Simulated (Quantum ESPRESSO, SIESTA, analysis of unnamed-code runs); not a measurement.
# Where Te_As puts its levels in AlAs (F-43m) (SIESTA)

Question: at which Fermi levels does Te_As in AlAs (F-43m) change its charge? Model: a cell of 54 host atoms with 1 As taken out and 1 Te put in.

Method: SIESTA numerical-orbital DFT, PBEsol, DZP basis, PseudoDojo 0.4.1 potentials converted to PSML; charged supercells in a uniform background, point-charge correction with alignment at far sites, in SIESTA 5.4.2.

## Step 1: The starting structure

The cell holds 54 atoms: 27 Al, 26 As and 1 Te. Its edges and angles: a = 12.091 Å, b = 12.091 Å, c = 12.091 Å, α = 59.9°, β = 59.9°, γ = 59.9°. It derives from AlAs (space group F-43m). Nearest the centre at fractional (0.417, 0.417, 0.417): Te28 at 0.00 Å, Al29 at 2.47 Å, Al45 at 2.47 Å, Al33 at 2.47 Å, Al27 at 2.47 Å, As16 at 4.03 Å, As24 at 4.03 Å, As12 at 4.03 Å.

Coordinates:

```xyz
54
Lattice="0.0079 8.5500 8.5500 8.5500 0.0079 8.5500 8.5500 8.5500 0.0079" Properties=species:S:1:pos:R:3 pbc="T T T"
Al    0.0004    0.0004    0.0004
As    1.4252    1.4252    1.4252
Al    2.8504    2.8504    0.0030
As    4.2752    4.2752    1.4278
Al    5.7004    5.7004    0.0056
As    7.1252    7.1252    1.4305
Al    2.8504    0.0030    2.8504
As    4.2752    1.4278    4.2752
Al    5.7004    2.8530    2.8530
As    7.1252    4.2778    4.2778
Al    8.5503    5.7030    2.8556
As    9.9752    7.1278    4.2805
Al    5.7004    0.0056    5.7004
As    7.1252    1.4305    7.1252
Al    8.5503    2.8556    5.7030
As    9.9752    4.2805    7.1278
Al   11.4003    5.7056    5.7056
As   12.8252    7.1304    7.1304
Al    0.0030    2.8504    2.8504
As    1.4278    4.2752    4.2752
Al    2.8530    5.7004    2.8530
As    4.2778    7.1252    4.2778
Al    5.7030    8.5503    2.8556
As    7.1278    9.9752    4.2805
Al    2.8530    2.8530    5.7004
As    4.2778    4.2778    7.1252
Al    5.7030    5.7030    5.7030
Te    7.1278    7.1278    7.1278
Al    8.5530    8.5530    5.7056
As    9.9778    9.9778    7.1304
Al    5.7030    2.8556    8.5503
As    7.1278    4.2805    9.9752
Al    8.5530    5.7056    8.5530
As    9.9778    7.1304    9.9778
Al   11.4029    8.5556    8.5556
As   12.8278    9.9804    9.9804
Al    0.0056    5.7004    5.7004
As    1.4305    7.1252    7.1252
Al    2.8556    8.5503    5.7030
As    4.2805    9.9752    7.1278
Al    5.7056   11.4003    5.7056
As    7.1304   12.8252    7.1304
Al    2.8556    5.7030    8.5503
As    4.2805    7.1278    9.9752
Al    5.7056    8.5530    8.5530
As    7.1304    9.9778    9.9778
Al    8.5556   11.4029    8.5556
As    9.9804   12.8278    9.9804
Al    5.7056    5.7056   11.4003
As    7.1304    7.1304   12.8252
Al    8.5556    8.5556   11.4029
As    9.9804    9.9804   12.8278
Al   11.4056   11.4056   11.4056
As   12.8304   12.8304   12.8304
```

Screening for the image-charge correction: ε∞ = 10.53, ε0 = 12.59, from a response run on this crystal (DFPT, PBEsol, Quantum ESPRESSO) at that run's own cell.

The cell's shortest repeat is 12.1 Å.

The primitive cell was relaxed at this level beforehand, to 46.23 Å³.

The defect-free supercell was relaxed beforehand, from displaced atoms: they ended at most 0.01 Å from the sites they started about, so the symmetric structure holds.

## Step 2: Band edges

Levels are counted from the valence top, which comes from the unit cell, dense mesh; the energy of the host comes from the defect-free supercell at the defects' own k-points, so that the host's part of the sampling error cancels.

File host.fdf:

```
SystemName                      AlAs
SystemLabel                     host
NumberOfSpecies                 2
NumberOfAtoms                   2
%block ChemicalSpeciesLabel
  1   13 Al
  2   33 As
%endblock ChemicalSpeciesLabel
LatticeConstant                 1.0 Ang
%block LatticeVectors
     0.002620000     2.849984000     2.849984000
     2.849984000     0.002620000     2.849984000
     2.849984000     2.849984000     0.002620000
%endblock LatticeVectors
AtomicCoordinatesFormat         Fractional
%block AtomicCoordinatesAndAtomicSpecies
     0.000068741     0.000068741     0.000068741  1
     0.249926875     0.249926875     0.249926875  2
%endblock AtomicCoordinatesAndAtomicSpecies
%block kgrid.MonkhorstPack
   10   0   0  0.00
    0  10   0  0.00
    0   0  10  0.00
%endblock kgrid.MonkhorstPack
XC.Functional                   GGA
XC.Authors                      PBEsol
PAO.BasisSize                   DZP
PAO.EnergyShift                 0.005 Ry
Mesh.Cutoff                     300 Ry
OccupationFunction              FD
ElectronicTemperature           0.01 eV
MaxSCFIterations                150
SCF.MustConverge                true
SCF.Mixer.Method                Pulay
SCF.Mixer.Weight                0.2
SCF.Mixer.History               10
SCF.DM.Tolerance                1.0e-4
SCF.H.Tolerance                 1.0e-3 eV
WriteForces                     true
Charge.Mulliken                 end
```

Run with:

```sh
> OMP_NUM_THREADS=1 siesta host.fdf > host.out
```

Output:

```text
Version         : 5.4.2

                           ***********************
                           *  WELCOME TO SIESTA  *
                           ***********************

[...]
reinit: Reading from file host.fdf

reinit: -----------------------------------------------------------------------
reinit: System Name: AlAs
reinit: -----------------------------------------------------------------------
reinit: System Label: host
reinit: -----------------------------------------------------------------------

initatom: Reading input for the pseudopotentials and atomic orbitals ----------
Species number:   1 Atomic number:   13 Label: Al
Species number:   2 Atomic number:   33 Label: As

[... pseudopotential checks and orbital generation ...]

prinput: Basis input

PAO.BasisType split

%block ChemicalSpeciesLabel
    1   13 Al                      # Species index, atomic number, species label
    2   33 As                      # Species index, atomic number, species label
%endblock ChemicalSpeciesLabel

%block PAO.Basis                 # Define Basis set
# WARNING: This information might be incomplete!
[...]
(Free)E + p*V (eV/cell)    -2945.8793
Target enthalpy (eV/cell)    -2945.8670
[...]
siesta: Final energy (eV):
siesta:  Band Struct. =    -477.781106
siesta:       Kinetic =    2094.732736
siesta:       Hartree =    1025.460157
siesta:         Exch. =    -629.533925
siesta:         Corr. =     -39.760155
siesta:   Exch.-corr. =    -669.294080
siesta:  Ion-electron =   -4159.135716
siesta:       Ion-ion =   -1237.630123
siesta:         Total =   -2945.867026
siesta:         Fermi =      -4.866409
[...]
siesta: Stress tensor (static) (eV/Ang**3):
siesta:     0.000267   -0.000277   -0.000277
siesta:    -0.000277    0.000267   -0.000277
siesta:    -0.000277   -0.000277    0.000267
[...]
siesta: Cell volume =         46.233628 Ang**3
[...]
siesta: Pressure (static):
siesta:                Solid            Molecule  Units
siesta:          -0.00000290         -0.00000292  Ry/Bohr**3
siesta:          -0.00026654         -0.00026794  eV/Ang**3
siesta:          -0.42704974         -0.42929517  kBar
[...]
mulliken: Qtot =       18.000

Mulliken Atomic Populations:
Atom #   charge [q] valence [e]  Species
     1    -0.460703    3.460703  Al
     2     0.460703   14.539297  As
 Total     0.000000

Job completed
```

Wall time 19 s (1 MPI rank of Arm Neoverse V1, shared host); peak memory 0.2 GiB.

The gap at this level is 1.52 eV.

Test of the sampling: at one point at (¼, ¼, ¼) the host's energy lies 98 meV an atom above its value on the primitive cell's dense mesh, too far, so all defect runs take a 2×2×2 mesh.

[end of part 1 of 3]

[Logs are printed without paths, hosts, clocks, repeated set-up lines and the standing remarks that a program may print on its own settings, such as how far it seeks lower states.]

[Hosts, paths, dates, database ids (printed as entryN), source tags and the programs' standing remarks are cut or masked in the printed files.]

[For some hosts the program warned that the k-mesh of the response run may be too coarse for force constants and the static dielectric constant; such warnings are not shown here.]

[Charge tables in the logs are Mulliken or Hirshfeld populations, whose sizes and signs can differ; where basis functions stand at a vacancy, SIESTA counts their charge against the missing atom's valence.]

[In relaxation paths of CP2K, step 0 can be the structure after the first move, since the trajectory file begins there, and the last row can be the final structure solved once more.]

[This study's Quantum ESPRESSO runs used version 7.5.]
